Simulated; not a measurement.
**How the geometry moves the gap of SrTiO3 (I4/mcm)**

How far does the choice of cell move the gap? The case is SrTiO3 (I4/mcm).

Calculated with an electronic-structure code; PBE, HSE06 and G0W0, plane waves, PAW.

Report form: the programs' logs are mostly left out.

## 1. The structure

It takes space group I4/mcm (No. 140, tetragonal). The conventional cell has a = 5.511 Å, b = 5.511 Å, c = 7.796 Å, α = 90.00°, β = 90.00°, γ = 90.00°. Nearest to Sr lie 12 O at 2.73 to 2.78 Å. Nearest to Ti lie 6 O at 1.95 Å. O has 2 Ti at 1.95 Å and 4 Sr at 2.76 Å nearest. Nearest to O lie 2 Ti at 1.95 Å and 4 Sr at 2.73 to 2.78 Å. Farther neighbours and most contacts between anions are not listed.

The cell and positions come from the Crystallography Open Database and are kept as given unless a step says otherwise. The default PAW set here is soft_2. Its files were made with PBE.

## 2. PBE bands at the given cell

Levels along a band path, at the cheap level, show where the edges lie and whether the meshes to come will hold them.

This step: DFT, PBE, plane waves, PAW.

File input.yaml:

```yaml
crystal:
  lattice:
    - [-2.7555, 2.7555, 3.898]
    - [2.7555, -2.7555, 3.898]
    - [2.7555, 2.7555, -3.898]
  atoms:
    - { symbol: Sr, position: [0.75, 0.25, 0.5] }
    - { symbol: Sr, position: [0.25, 0.75, 0.5] }
    - { symbol: Ti, position: [0.0, 0.0, 0.0] }
    - { symbol: Ti, position: [0.5, 0.5, 0.0] }
    - { symbol: O, position: [0.25, 0.25, 0.0] }
    - { symbol: O, position: [0.75, 0.75, 0.0] }
    - { symbol: O, position: [0.7451, 0.2451, 0.9902] }
    - { symbol: O, position: [0.2451, 0.2549, 0.5] }
    - { symbol: O, position: [0.2549, 0.7549, 0.0098] }
    - { symbol: O, position: [0.7549, 0.7451, 0.5] }
kpoints:
  mp_grid: { grid: [6, 6, 6] }
  band_path:
    path:
      - [[0.0, 0.0, 0.0], [0.0, 0.0, 0.5], [0.25, 0.25, 0.25], [0.0, 0.5, 0.0], [0.0, 0.0, 0.0], [0.5, 0.5, -0.5], [0.37492725, 0.62507275, -0.37492725]]
      - [[-0.37492725, 0.37492725, 0.37492725], [0.0, 0.0, 0.0]]
      - [[0.0, 0.0, 0.5], [-0.24985449, 0.24985449, 0.5]]
      - [[0.5, 0.5, -0.24985449], [0.5, 0.5, -0.5]]
    npoints: 10
hamiltonian:
  xc: pbe
scf:
  occupations: { method: fermi_dirac, width: 0.02 }
  n_extra_bands: 7
output:
  eigenvalues: true
  forces: true
  stress: true
  write_density: true
  write_potential: true
  elf: true
  volumetric_format: npy
```

Command:

```console
$ dft run input.yaml --threads 3 --pin off --max-ram 92160MiB --backend cuda --events-out ev --progress --plain --runs-dir out --devices 1 --max-vram 13GiB
```

It took 14 s on 1 × NVIDIA H100 80GB HBM3 (shared by 6 runs) with 3 threads of AMD EPYC 7R13 (Zen 3), shared host; peak memory 0.98 GiB.

This step gave:

* pressure: 5.451 GPa
* filled bands: 40
* gap: 1.903 eV
* valence top at: Γ
* conduction bottom at: Γ
* least direct gap: 1.903 eV

The gap is direct, at Γ. The pressure of 5 GPa says that this functional would expand the cell; it is kept.

## 3. Relaxing cell and ions

Gaps follow bond lengths, so the structure is brought to rest first.

input.yaml, the sections that differ from step 2:

```yaml
kpoints:
  mp_grid: { grid: [6, 6, 6] }
scf:
  occupations: { method: fermi_dirac, width: 0.02 }
relax:
  f_tol: 0.01
  max_steps: 60
  cell: {}
# crystal, hamiltonian: as in step 2
# output: removed
```

Run time: 41 s. Hardware: 1 × NVIDIA H100 80GB HBM3 (shared by 6 runs) with 3 threads; peak memory 0.98 GiB.

Step by step:

| step | energy less that of the first step (eV) | largest force component (eV/Å) | pressure (GPa) | volume (Å³) |
| --- | --- | --- | --- | --- |
| 1 | 0.0000 | 0.0113 | 5.45 | 118.39 |
| 2 | -0.0456 | 0.0084 | 0.37 | 121.59 |
| 3 | -0.0452 | 0.0087 | 0.01 | 121.83 |
| 4 | -0.0452 | 0.0097 | -0.09 | 121.90 |
| 5 | -0.0224 | 0.0694 | -2.48 | 123.23 |
| 6 | -0.0530 | 0.0080 | 0.02 | 121.69 |
| 7 | -0.0445 | 0.0566 | -0.08 | 121.53 |
| 8 | -0.0537 | 0.0016 | 0.00 | 121.66 |
| 9* | -0.0674 | 0.0017 | 0.20 | 121.66 |
| 10 | -0.0671 | 0.0001 | 0.00 | 121.80 |
| 11* | -0.0674 | 0.0001 | 0.00 | 121.80 |

Relaxation steps marked * repeat the geometry before them on a plane-wave basis chosen anew for their cell, so energy and pressure can jump there. Relaxation steps 5, 7 were tried and not accepted.

The run keeps the 16 symmetry operations that it works with, so distortions that break them were not tested.

| conventional cell, symmetrised | before | after | change |
| --- | --- | --- | --- |
| a (Å) | 5.511 | 5.555 | +0.8 % |
| b (Å) | 5.511 | 5.555 | +0.8 % |
| c (Å) | 7.796 | 7.893 | +1.2 % |
| volume (Å³/atom) | 11.84 | 12.18 | +2.9 % |

The atoms that moved most (Å, as changes of fractional coordinates times the final cell):

| atom | dx | dy | dz | length |
| --- | --- | --- | --- | --- |
| O8 | 0.093 | -0.093 | 0.000 | 0.132 |
| O9 | 0.093 | 0.093 | 0.000 | 0.132 |
| O10 | -0.093 | 0.093 | 0.000 | 0.132 |
| O7 | -0.093 | -0.093 | 0.000 | 0.132 |

## 4. PBE at the relaxed cell

File input.yaml:

```yaml
crystal:
  lattice:
    - [-2.7777207439, 2.7777207439, 3.9463429358]
    - [2.7777207439, -2.7777207439, 3.9463429358]
    - [2.7777207439, 2.7777207439, -3.9463429358]
  atoms:
    - { symbol: Sr, position: [0.75, 0.25, 0.5] }
    - { symbol: Sr, position: [0.25, 0.75, 0.5] }
    - { symbol: Ti, position: [0.0, 0.0, 0.0] }
    - { symbol: Ti, position: [0.5, 0.5, 0.0] }
    - { symbol: O, position: [0.25, 0.25, 0.0] }
    - { symbol: O, position: [0.75, 0.75, 0.0] }
    - { symbol: O, position: [0.7283109891, 0.2283109891, 0.9566219781] }
    - { symbol: O, position: [0.2283109891, 0.2716890109, 0.5] }
    - { symbol: O, position: [0.2716890109, 0.7716890109, 0.0433780219] }
    - { symbol: O, position: [0.7716890109, 0.7283109891, 0.5] }
kpoints:
  mp_grid: { grid: [6, 6, 6] }
  band_path:
    path:
      - [[0.0, 0.0, 0.0], [0.0, 0.0, 0.5], [0.25, 0.25, 0.25], [0.0, 0.5, 0.0], [0.0, 0.0, 0.0], [0.5, 0.5, -0.5], [0.37492725, 0.62507275, -0.37492725]]
      - [[-0.37492725, 0.37492725, 0.37492725], [0.0, 0.0, 0.0]]
      - [[0.0, 0.0, 0.5], [-0.24985449, 0.24985449, 0.5]]
      - [[0.5, 0.5, -0.24985449], [0.5, 0.5, -0.5]]
    npoints: 10
hamiltonian:
  xc: pbe
scf:
  occupations: { method: fermi_dirac, width: 0.02 }
  n_extra_bands: 7
output:
  eigenvalues: true
  forces: true
  stress: true
```

The job ended after 16 s (1 × NVIDIA H100 80GB HBM3 (shared by 6 runs) with 3 threads; peak memory 0.94 GiB; 25 s of CPU time).

Numbers from this step:

```
pressure             : -7.31e-4 GPa
gap                  : 1.925 eV
valence top at       : k = (0.000, 0.000, 0.100)
conduction bottom at : Γ
least direct gap     : 1.928 eV
```

The gap is indirect, with the least direct gap 0.004 eV higher.

## 5. HSE06 at the relaxed cell

HSE06 mixes in a quarter of exact exchange at short range. Exchange couples all pairs of k points, which makes a full band path dear, so levels are read on the mesh and at chosen points.

This step: DFT, HSE06, plane waves, PAW.

File input.yaml:

```yaml
crystal:
  lattice:
    - [-2.7777207439, 2.7777207439, 3.9463429358]
    - [2.7777207439, -2.7777207439, 3.9463429358]
    - [2.7777207439, 2.7777207439, -3.9463429358]
  atoms:
    - { symbol: Sr, position: [0.75, 0.25, 0.5] }
    - { symbol: Sr, position: [0.25, 0.75, 0.5] }
    - { symbol: Ti, position: [0.0, 0.0, 0.0] }
    - { symbol: Ti, position: [0.5, 0.5, 0.0] }
    - { symbol: O, position: [0.25, 0.25, 0.0] }
    - { symbol: O, position: [0.75, 0.75, 0.0] }
    - { symbol: O, position: [0.7283109891, 0.2283109891, 0.9566219781] }
    - { symbol: O, position: [0.2283109891, 0.2716890109, 0.5] }
    - { symbol: O, position: [0.2716890109, 0.7716890109, 0.0433780219] }
    - { symbol: O, position: [0.7716890109, 0.7283109891, 0.5] }
kpoints:
  mp_grid: { grid: [4, 4, 4] }
  band_path:
    path:
      - [0.0, 0.0, 0.0]
      - [0.0, 0.0, 0.5]
      - [0.25, 0.25, 0.25]
      - [0.0, 0.5, 0.0]
      - [0.5, 0.5, -0.5]
      - [0.37492725, 0.62507275, -0.37492725]
      - [-0.37492725, 0.37492725, 0.37492725]
      - [-0.24985449, 0.24985449, 0.5]
      - [0.0, 0.0, 0.1]
    npoints: 1
hamiltonian:
  xc: hse06
scf:
  occupations: { method: fixed }
  n_extra_bands: 7
output:
  eigenvalues: true
  write_density: true
  write_potential: true
  elf: true
  volumetric_format: npy
```

Elapsed: 52 s, on 1 × NVIDIA H100 80GB HBM3 (shared by 6 runs) with 3 threads; peak memory 1.4 GiB; 93 s of CPU time.

Numbers from this step:

- gap: 3.357 eV
- valence top at: v'
- conduction bottom at: Γ
- least direct gap: 3.358 eV

The gap stands +1.43 eV against PBE.

## 6. G0W0 at the relaxed cell

G0W0 replaces the xc potential by the self-energy, built once from these orbitals. Only a window of levels is corrected, while the sums run over the empty bands that the input names.

This step: G0W0 on PBE, plane waves, PAW.

Edit input.yaml of step 5 so:

```diff
@@ -18,24 +18,11 @@
   mp_grid: { grid: [4, 4, 4] }
-  band_path:
-    path:
-      - [0.0, 0.0, 0.0]
-      - [0.0, 0.0, 0.5]
-      - [0.25, 0.25, 0.25]
-      - [0.0, 0.5, 0.0]
-      - [0.5, 0.5, -0.5]
-      - [0.37492725, 0.62507275, -0.37492725]
-      - [-0.37492725, 0.37492725, 0.37492725]
-      - [-0.24985449, 0.24985449, 0.5]
-      - [0.0, 0.0, 0.1]
-    npoints: 1
 hamiltonian:
-  xc: hse06
+  xc: pbe
 scf:
   occupations: { method: fixed }
-  n_extra_bands: 7
-output:
-  eigenvalues: true
-  write_density: true
-  write_potential: true
-  elf: true
-  volumetric_format: npy
+gw:
+  n_empty_bands: 260
+  ecut_chi: 96
+  qp_bands: [v3, c3]
+  qp_kpoints: band_edges
+  screening: { model: contour_deformation }
```

The job ended after 39 s (1 × NVIDIA H100 80GB HBM3 (shared by 6 runs) with 3 threads; peak memory 1.4 GiB; 66 s of CPU time).

This step gave:

```
bands summed                                 : 300
RPA ε∞ on this mesh (eigenvalues)            : 6.257, 6.257, 6.274
plane waves in the screening matrix          : 259
G0W0 gap on the mesh                         : 3.431 eV
k of the valence top                         : 0, 0, 0
k of the conduction bottom                   : 0, 0, 0
starting gap on the mesh                     : 1.926 eV
least direct G0W0 gap on the computed points : 3.431 eV
```

The gap on the mesh goes from 1.93 eV to 3.43 eV, a correction of +1.51 eV. Between the two edge states, bare exchange in place of the xc potential would open the gap by 12.60 eV, and correlation takes back 11.10 eV.

## 7. G0W0 at the given cell

File input.yaml:

```yaml
crystal:
  lattice:
    - [-2.7555, 2.7555, 3.898]
    - [2.7555, -2.7555, 3.898]
    - [2.7555, 2.7555, -3.898]
  atoms:
    - { symbol: Sr, position: [0.75, 0.25, 0.5] }
    - { symbol: Sr, position: [0.25, 0.75, 0.5] }
    - { symbol: Ti, position: [0.0, 0.0, 0.0] }
    - { symbol: Ti, position: [0.5, 0.5, 0.0] }
    - { symbol: O, position: [0.25, 0.25, 0.0] }
    - { symbol: O, position: [0.75, 0.75, 0.0] }
    - { symbol: O, position: [0.7451, 0.2451, 0.9902] }
    - { symbol: O, position: [0.2451, 0.2549, 0.5] }
    - { symbol: O, position: [0.2549, 0.7549, 0.0098] }
    - { symbol: O, position: [0.7549, 0.7451, 0.5] }
kpoints:
  mp_grid: { grid: [4, 4, 4] }
hamiltonian:
  xc: pbe
scf:
  occupations: { method: fixed }
gw:
  n_empty_bands: 252
  ecut_chi: 96
  qp_bands: [v3, c3]
  qp_kpoints: band_edges
  screening: { model: contour_deformation }
```

Run time: 45 s. Hardware: 1 × NVIDIA H100 80GB HBM3 (shared by 6 runs) with 3 threads; peak memory 1.4 GiB.

Numbers from this step:

```yaml
bands_summed: 292
rpa_eps_infinity_on_this_mesh_eigenvalues: 6.209, 6.209, 6.210
plane_waves_in_the_screening_matrix: 259
g0w0_gap_on_the_mesh: 3.449 eV
k_of_the_valence_top: 0, 0, 0
k_of_the_conduction_bottom: 0, 0, 0
starting_gap_on_the_mesh: 1.901 eV
least_direct_g0w0_gap_on_the_computed_points: 3.449 eV
```

The gap on the mesh goes from 1.90 eV to 3.45 eV, a correction of +1.55 eV. Between the two edge states, bare exchange in place of the xc potential would open the gap by 12.69 eV, and correlation takes back 11.14 eV.

## 8. Together

G0W0 rows are gaps on the mesh, lowered by the amount that the mesh misses the start's edges, a rough step that assumes the same correction there.

| level | given cell (eV) | relaxed cell (eV) | change (eV) |
| --- | --- | --- | --- |
| PBE | 1.90 | 1.92 | +0.02 |
| HSE06 | - | 3.36 | - |
| G0W0@PBE | 3.45 | 3.43 | −0.02 |

## 9. Outcome

```
volume change          : +2.9 %
PBE, given cell        : 1.90 eV
PBE, relaxed cell      : 1.92 eV
HSE06, relaxed cell    : 3.36 eV
G0W0@PBE, relaxed cell : 3.43 eV
G0W0@PBE, given cell   : 3.45 eV
known limits           : not at the basis limit; no spin-orbit coupling
```

Relaxation changes the volume by +2.9 % and the gap by +0.02 eV (PBE) and −0.02 eV (G0W0@PBE). Bands and cutoff are finite, so the gap is not at the basis limit. The miss can reach some tenths of an eV and take either sign; the mesh is an error of its own. The many-body steps are scalar-relativistic: spin-orbit coupling is not in them.

[Paths, hosts, dates, memory and timing lines, banners, echoed tables and standing remarks are left out of the program output.]

[Logs are printed without paths, hosts, clocks, repeated set-up lines and the standing remarks that a program may print on its own settings, such as how far it seeks lower states.]

[Runs of the session that timed out or met a known fault of the program may be left out.]

[Cells called generated may have been cut or substituted from an entry of the Crystallography Open Database or the Materials Project.]

[Hosts, paths, dates, database ids (printed as entryN), source tags and the programs' standing remarks are cut or masked in the printed files.]
